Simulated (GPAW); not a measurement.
# Cu2GeS3 (Cc): the Ge K absorption edge

What does one-electron theory with a core hole give for the Ge K edge of Cu2GeS3 (Cc)?

Program: GPAW 26.7.0. Level of theory: X-ray absorption from dipole matrix elements to empty bands, plane-wave PAW LDA. Results are calculated unless marked as measured.

### 1. The starting structure

The structure is monoclinic, space group Cc (No. 9). Conventional cell: a = 6.418 Å, b = 11.203 Å, c = 6.440 Å, α = 90.00°, β = 109.07°, γ = 90.00°. Nearest to Ge lie 4 S at 2.21 to 2.35 Å. Nearest to Cu lie 4 S at 2.27 to 2.30 Å. Nearest to Cu lie 4 S at 2.28 to 2.31 Å. Nearest to S lie 2 Cu at 2.30 to 2.31 Å and 2 Ge at 2.32 to 2.35 Å. Nearest to S lie 1 Ge at 2.21 Å and 3 Cu at 2.27 to 2.28 Å. Nearest to S lie 1 Ge at 2.21 Å and 3 Cu at 2.27 to 2.28 Å. Farther neighbours and most contacts between anions are not listed.

Coordinates:

```cif
data_structure
_symmetry_space_group_name_H-M 'Cc'
_symmetry_Int_Tables_number 9
_cell_length_a 6.4178
_cell_length_b 11.2029
_cell_length_c 6.4398
_cell_angle_alpha 90.000
_cell_angle_beta 109.073
_cell_angle_gamma 90.000
_cell_volume 437.59
loop_
_atom_site_label
_atom_site_type_symbol
_atom_site_symmetry_multiplicity
_atom_site_Wyckoff_symbol
_atom_site_fract_x
_atom_site_fract_y
_atom_site_fract_z
_atom_site_occupancy
Ge1 Ge 4 a 0.63615 0.91256 0.37919 1
Cu1 Cu 4 a 0.12089 0.74805 0.36024 1
Cu2 Cu 4 a 0.61559 0.58499 0.36003 1
S1 S 4 a 0.99571 0.58226 0.49355 1
S2 S 4 a 0.50023 0.58443 0.98477 1
S3 S 4 a 0.99742 0.74714 0.98722 1
```

### 2. Ground state of the crystal

A plain self-consistent run shows whether there is a gap, which decides the set-up of the core-hole run.

scf.py

```python
import numpy as np
from ase import Atoms
from ase.parallel import parprint, paropen
from gpaw import GPAW, PW, FermiDirac, Mixer, MixerDif, setup_paths
from gpaw.test import gen
setup_paths.insert(0, '.')
gen('Ge', name='nch1s', xcname='LDA', corehole=(1, 0, 0), write_xml=True)
from gpaw.mpi import world
world.barrier()

atoms = Atoms('Ge2Cu4S6',
    cell=[[3.20889005, -5.60146578, 0],
     [3.20889005, 5.60146578, 0],
     [-2.10433514, 0, 6.08623479]],
    scaled_positions=[[0.72358907, 0.54871882, 0.37919192],
     [0.54871882, 0.72358907, 0.87919192],
     [0.37284027, 0.86894835, 0.36024284],
     [0.03059565, 0.20058297, 0.36002952],
     [0.86894835, 0.37284027, 0.86024284],
     [0.20058297, 0.03059565, 0.86002952],
     [0.41344061, 0.57796992, 0.4935472],
     [0.57796992, 0.41344061, 0.9935472],
     [0.91580379, 0.08466488, 0.98477142],
     [0.08466488, 0.91580379, 0.48477142],
     [0.25028768, 0.74456001, 0.9872171],
     [0.74456001, 0.25028768, 0.4872171]],
    pbc=True)
atoms.calc = calc = GPAW(legacy_gpaw=True, mode=PW(430, force_complex_dtype=True), xc='LDA', setups={0: 'nch1s'},
    kpts={'size': (3, 3, 3), 'gamma': True}, occupations=FermiDirac(0.05),
    charge=0, mixer=Mixer(0.1, 5, 50), maxiter=150,
    convergence={'density': 0.0001, 'eigenstates': 1e-6}, txt='scf.txt')
energy = atoms.get_potential_energy() + calc.get_reference_energy()
ef = calc.get_fermi_level()
out = dict(energy=energy, fermi=ef, forces=atoms.get_forces().tolist())
parprint(f'all-electron energy {energy:.4f} eV, Fermi level {ef:.4f} eV')
ev = np.array([[calc.get_eigenvalues(k, s) for k in range(len(calc.get_ibz_k_points()))] for s in range(calc.get_number_of_spins())])
out['homo'], out['lumo'], out['counts'] = ev[ev < ef].max(), ev[ev > ef].min(), sorted(set((ev < ef).sum((0, 2)).tolist()))
out['filled'] = (ev[:, 0] < ef).sum(1).tolist()
import json
with paropen('out.json', 'w') as f:
    json.dump(out, f)
```

Command:

```
$ OMP_NUM_THREADS=1 mpirun -n 4 gpaw python scf.py
```

Numbers of over 12 decimals in the logs are rounded to 6 here.

What it wrote:

```text
Input parameters:
  convergence: {density: 0.0001,
                eigenstates: 1e-06}
  kpts: {gamma: True,
         size: (3, 3, 3)}
  maxiter: 150
  mixer: {backend: pulay,
          beta: 0.1,
          method: separate,
          nmaxold: 5,
          weight: 50}
  mode: {ecut: 430.0,
         force_complex_dtype: True,
         name: pw}
  occupations: {fixmagmom: False,
                name: fermi-dirac,
                width: 0.05}
  setups: {0: nch1s}

Initialize ...

[... PAW data sets ...]

Reference energy: -358787.527282  # eV

Spin-paired calculation

[... convergence settings ...]
Symmetries present (total): 1
  [... symmetry matrices ...]

27 k-points: 3 x 3 x 3 Monkhorst-Pack grid
14 k-points in the irreducible part of the Brillouin zone
       k-points in crystal coordinates                weights
   0:     0.00000000    0.00000000    0.00000000          1/27
   1:     0.00000000    0.00000000    0.33333333          2/27
   2:     0.00000000    0.33333333   -0.33333333          2/27
   3:     0.00000000    0.33333333    0.00000000          2/27
   4:     0.00000000    0.33333333    0.33333333          2/27
   5:     0.33333333   -0.33333333   -0.33333333          2/27
   6:     0.33333333   -0.33333333    0.00000000          2/27
   7:     0.33333333   -0.33333333    0.33333333          2/27
   8:     0.33333333    0.00000000   -0.33333333          2/27
   9:     0.33333333    0.00000000    0.00000000          2/27
          ...
  13:     0.33333333    0.33333333    0.33333333          2/27

Wave functions: Plane wave expansion
  Cutoff energy: 430.000 eV
  Number of coefficients (min, max): 4403, 4452
  Pulay-stress correction: 0.000000 eV/Ang^3 (de/decut=0.000000)
  Using FFTW library
  Wavefunction extrapolation:
    Improved wavefunction reuse through dual PAW basis

Occupation numbers: Fermi-Dirac:
  width: 0.0500  # eV

Eigensolver
   Davidson(niter=2)

Densities:
  Coarse grid: 32*32*32 grid
  Fine grid: 64*64*64 grid
  Total Charge: 0.000000

Density mixing:
  Method: separate
  Backend: pulay
  Linear mixing parameter: 0.1
  old densities: 5
  Width of damping distribution: 1.1
  Damping of long wavelength oscillations: 50

[... Hamiltonian set-up ...]
Number of atoms: 12
Number of atomic orbitals: 68
Number of bands in calculation: 57
Number of valence electrons: 88
Bands to converge: occupied

... initialized

Initializing position-dependent things.

Density initialized from atomic densities
Creating initial wave functions:
  57 bands from LCAO basis set

                 S

               S   Ge
         Cu          S
             S   Cu
                   S  Cu
             Cu
                S   Ge

Atomic positions and initial magnetic moments

Positions:
   0 Ge     3.284749   -0.979530    2.307851    ( 0.0000,  0.0000,  0.0000)
   1 Ge     2.232582    0.979530    5.350968    ( 0.0000,  0.0000,  0.0000)
   2 Cu     3.226691    2.778932    2.192523    ( 0.0000,  0.0000,  0.0000)
   3 Cu    -0.015796    0.952178    2.191224    ( 0.0000,  0.0000,  0.0000)
   4 Cu     2.174524   -2.778932    5.235640    ( 0.0000,  0.0000,  0.0000)
   5 Cu    -1.067964   -0.952178    5.234342    ( 0.0000,  0.0000,  0.0000)
   6 S      2.142739    0.921605    3.003844    ( 0.0000,  0.0000,  0.0000)
   7 S      1.090571   -0.921605    6.046962    ( 0.0000,  0.0000,  0.0000)
   8 S      1.138105   -4.655596    5.993550    ( 0.0000,  0.0000,  0.0000)
   9 S      2.190272    4.655596    2.950433    ( 0.0000,  0.0000,  0.0000)
  10 S      1.114921    2.768650    6.008435    ( 0.0000,  0.0000,  0.0000)
  11 S      2.167089   -2.768650    2.965318    ( 0.0000,  0.0000,  0.0000)

Unit cell:
           periodic     x           y           z      points  spacing
  1. axis:    yes    3.208890   -5.601466    0.000000    32     0.1667
  2. axis:    yes    3.208890    5.601466    0.000000    32     0.1667
  3. axis:    yes   -2.104335    0.000000    6.086235    32     0.1902

  Lengths:   6.455493   6.455493   6.439758
  Angles:   99.348069  99.348069 120.386131

Effective grid spacing dv^(1/3) = 0.1883

iter:   1   -64.196325
iter:   2   -62.506123   -0.83  -1.23
iter:   3   -61.531827   -1.19  -1.26
iter:   4   -61.278470   -2.10  -1.37
iter:   5   -61.134121   -2.15  -1.51
iter:   6   -61.126498   -2.03  -1.78
iter:   7   -61.076524   -2.30  -2.11
iter:   8   -61.065815   -3.11  -2.46
iter:   9   -61.063253c  -4.06  -2.70
iter:  10   -61.063147c  -4.72  -3.13
iter:  11   -61.063091c  -5.72  -3.21
iter:  12   -61.063050c  -5.43  -3.31
iter:  13   -61.063045c  -6.08c -3.47
iter:  14   -61.063035c  -6.49c -3.53
iter:  15   -61.063042c  -6.34c -3.88
iter:  16   -61.063041c  -6.88c -4.15c

Converged after 16 iterations.

Dipole moment: (-8.889586, 0.000000, 22.186631) |e|*Ang

Energy contributions relative to reference atoms: (reference = -358787.527282)

Kinetic:        +24.363156
Potential:      -29.185708
External:        +0.000000
XC:             -56.811946
Entropy (-ST):   -0.005415
Local:           +0.574165
SIC:             +0.000000
--------------------------
Free energy:    -61.065748
Extrapolated:   -61.063041

Showing only first 2 kpts
 Kpt  Band  Eigenvalues  Occupancy
  0    42      5.71375    1.92602
  0    43      5.76796    1.79602
  0    44      5.93891    0.44757
  0    45      6.67532    0.00000

  1    42      5.45166    1.99959
  1    43      5.51291    1.99862
  1    44      6.66263    0.00000
  1    45      6.73703    0.00000

Fermi level: 5.87672

Gap: 0.171 eV
Transition (v -> c):
  (s=0, k=0, n=43, [0.00, 0.00, 0.00]) -> (s=0, k=0, n=44, [0.00, 0.00, 0.00])
No difference between direct/indirect transitions

Forces in eV/Ang:
  0 Ge   -0.04945    0.08328   -0.06628
  1 Ge   -0.04945   -0.08328   -0.06628
  2 Cu    0.01329   -0.00428    0.00141
  3 Cu   -0.01120   -0.01534    0.00335
  4 Cu    0.01329    0.00428    0.00141
  5 Cu   -0.01120    0.01534    0.00335
  6 S    -0.11407    0.21442   -0.17047
  7 S    -0.11407   -0.21442   -0.17047
  8 S     0.34092   -0.00180    0.12164
  9 S     0.34092    0.00180    0.12164
 10 S    -0.17890    0.31246    0.11268
 11 S    -0.17890   -0.31246    0.11268
Scalar-relativistic atomic LDA calculation for Ge (Germanium, Z=32)
Core hole in 1s state (1s occupation: 2.0)
600 radial gridpoints.
|------------------------------------------------|
|------------------------------------------------|
[... the atom generator's iteration count ...]

Energy contributions:
-------------------------
Kinetic:    +2131.696277
XC:           -76.507741
Potential:  -4150.554705
-------------------------
Total:      -2095.366170

state      eigenvalue         ekin         rmax
-----------------------------------------------
1s^2.0 :  -401.842866   515.090131        0.031
2s^2.0 :   -50.305902    98.964053        0.176
2p^6.0 :   -44.029760    96.564637        0.141
3s^2.0 :    -6.161413    22.614711        0.543
3p^6.0 :    -4.240727    20.252387        0.543
3d^10.0:    -1.086330    14.971427        0.502
4s^2.0 :    -0.438785     2.517022        1.731
4p^2.0 :    -0.148734     1.354017        2.197
-----------------------------------------------
(units: Bohr and Hartree)

Generating PAW setup
Kinetic energy of the core from tauc = 2147.271331
Cutoffs:
rc(s)=1.900
rc(p)=1.900
rc(d)=1.900
rc(vbar)=1.710
rc(comp)=1.900
rc(nct)=1.900

Kinetic energy of the core states: 2123.954199
Charge: 0.0
Core electrons: 28.0
Valence electrons: 4.0
Pseudo-core charge: 2.362372
Shape function alpha=2.770
Pseudo-electron charge 6.607509
state    eigenvalue         norm
--------------------------------
4s(2) :    -0.438785     1.111852
*s    :     0.561215
4p(2) :    -0.148734     1.010717
*p    :     0.851266
*d    :     0.000000
--------------------------------

Diagonalizing with gridspacing h=0.050

state   all-electron     PAW
-------------------------------
4s:      -0.438785    -0.439067
4p:      -0.148734    -0.148919
*d:                    0.033272
*f:                    0.068661
-------------------------------
all-electron energy -358848.5903 eV, Fermi level 5.8767 eV
```

Wall time 23 s (4 MPI ranks of Intel Xeon Platinum 8488C (Sapphire Rapids), shared host); peak memory 0.26 GiB; 88 s of CPU time.

The mesh shows a gap of only 0.17 eV, so the system is treated as a metal and the core electron is put at the Fermi level (neutral cell).

### 3. Reference energy of the cell

The photon energy needs a difference of total energies, so the cell and mesh of the coming hole run are first run without a hole.

This run holds the same structure in another cell (a 6.455 → 6.418 Å, b 6.455 → 6.440 Å, c 6.440 → 6.455 Å, β 99.3 → 60.2°, γ 120.4 → 109.1°).

scf.py

```python
import numpy as np
from ase import Atoms
from ase.parallel import parprint, paropen
from gpaw import GPAW, PW, FermiDirac, Mixer, MixerDif, setup_paths
from gpaw.test import gen
setup_paths.insert(0, '.')
gen('Ge', name='nch1s', xcname='LDA', corehole=(1, 0, 0), write_xml=True)
from gpaw.mpi import world
world.barrier()

atoms = Atoms('Ge2Cu4S6',
    cell=[[6.4177801, 0, 0],
     [-2.10433514, 0, 6.08623479],
     [3.20889005, -5.60146578, 0]],
    scaled_positions=[[0.54871882, 0.37919192, 0.17487025],
     [0.72358907, 0.87919192, 0.82512975],
     [0.86894835, 0.36024284, 0.50389192],
     [0.20058297, 0.36002952, 0.83001268],
     [0.37284027, 0.86024284, 0.49610808],
     [0.03059565, 0.86002952, 0.16998732],
     [0.57796992, 0.4935472, 0.83547069],
     [0.41344061, 0.9935472, 0.16452931],
     [0.08466488, 0.98477142, 0.83113891],
     [0.91580379, 0.48477142, 0.16886109],
     [0.74456001, 0.9872171, 0.50572767],
     [0.25028768, 0.4872171, 0.49427233]],
    pbc=True)
atoms.calc = calc = GPAW(legacy_gpaw=True, mode=PW(430, force_complex_dtype=True), xc='LDA', setups={0: 'nch1s'},
    kpts={'size': (3, 3, 3), 'gamma': True}, occupations=FermiDirac(0.1),
    charge=0, mixer=Mixer(0.1, 5, 50), maxiter=150,
    convergence={'density': 0.0001, 'eigenstates': 1e-6}, txt='scf.txt')
energy = atoms.get_potential_energy() + calc.get_reference_energy()
ef = calc.get_fermi_level()
out = dict(energy=energy, fermi=ef, forces=atoms.get_forces().tolist())
parprint(f'all-electron energy {energy:.4f} eV, Fermi level {ef:.4f} eV')
ev = np.array([[calc.get_eigenvalues(k, s) for k in range(len(calc.get_ibz_k_points()))] for s in range(calc.get_number_of_spins())])
out['homo'], out['lumo'], out['counts'] = ev[ev < ef].max(), ev[ev > ef].min(), sorted(set((ev < ef).sum((0, 2)).tolist()))
out['filled'] = (ev[:, 0] < ef).sum(1).tolist()
import json
with paropen('out.json', 'w') as f:
    json.dump(out, f)
```

What it wrote:

```text
Input parameters:
  convergence: {density: 0.0001,
                eigenstates: 1e-06}
  kpts: {gamma: True,
         size: (3, 3, 3)}
  maxiter: 150
  mixer: {backend: pulay,
          beta: 0.1,
          method: separate,
          nmaxold: 5,
          weight: 50}
  mode: {ecut: 430.0,
         force_complex_dtype: True,
         name: pw}
  occupations: {fixmagmom: False,
                name: fermi-dirac,
[...]
4s(2) :    -0.438785     1.111852
*s    :     0.561215
4p(2) :    -0.148734     1.010717
*p    :     0.851266
*d    :     0.000000
--------------------------------

Diagonalizing with gridspacing h=0.050

state   all-electron     PAW
-------------------------------
4s:      -0.438785    -0.439067
4p:      -0.148734    -0.148919
*d:                    0.033272
*f:                    0.068661
-------------------------------
all-electron energy -358848.5886 eV, Fermi level 5.9478 eV
[key lines of the parts left out:]
Converged after 16 iterations.
Dipole moment: (-8.889579, 0.000000, 22.185208) |e|*Ang
Free energy:    -61.075044
Fermi level: 5.94779
```

It took 21 s on 4 MPI ranks; peak memory 0.26 GiB; 83 s of CPU time.

Reference energy: -358848.589 eV with the cores included.

(Part 1 of 2 ends here.)

[Banner, clock and machine lines of the logs are left out without a mark of their own.]

[Logs are printed without paths, hosts, clocks, repeated set-up lines and the standing remarks that a program may print on its own settings, such as how far it seeks lower states.]

[Hosts, paths, dates, database ids (printed as entryN), source tags and the programs' standing remarks are cut or masked in the printed files.]

[Lists of maxima count a maximum above −3 eV only where it reaches 4 % of the highest in the window and stands out from its surroundings by 2 % of it (1.5 % where it reaches 55 %); shoulders and weaker maxima are passed over, and of the rest the first, up to two pre-edge ones and the few strongest are named.]
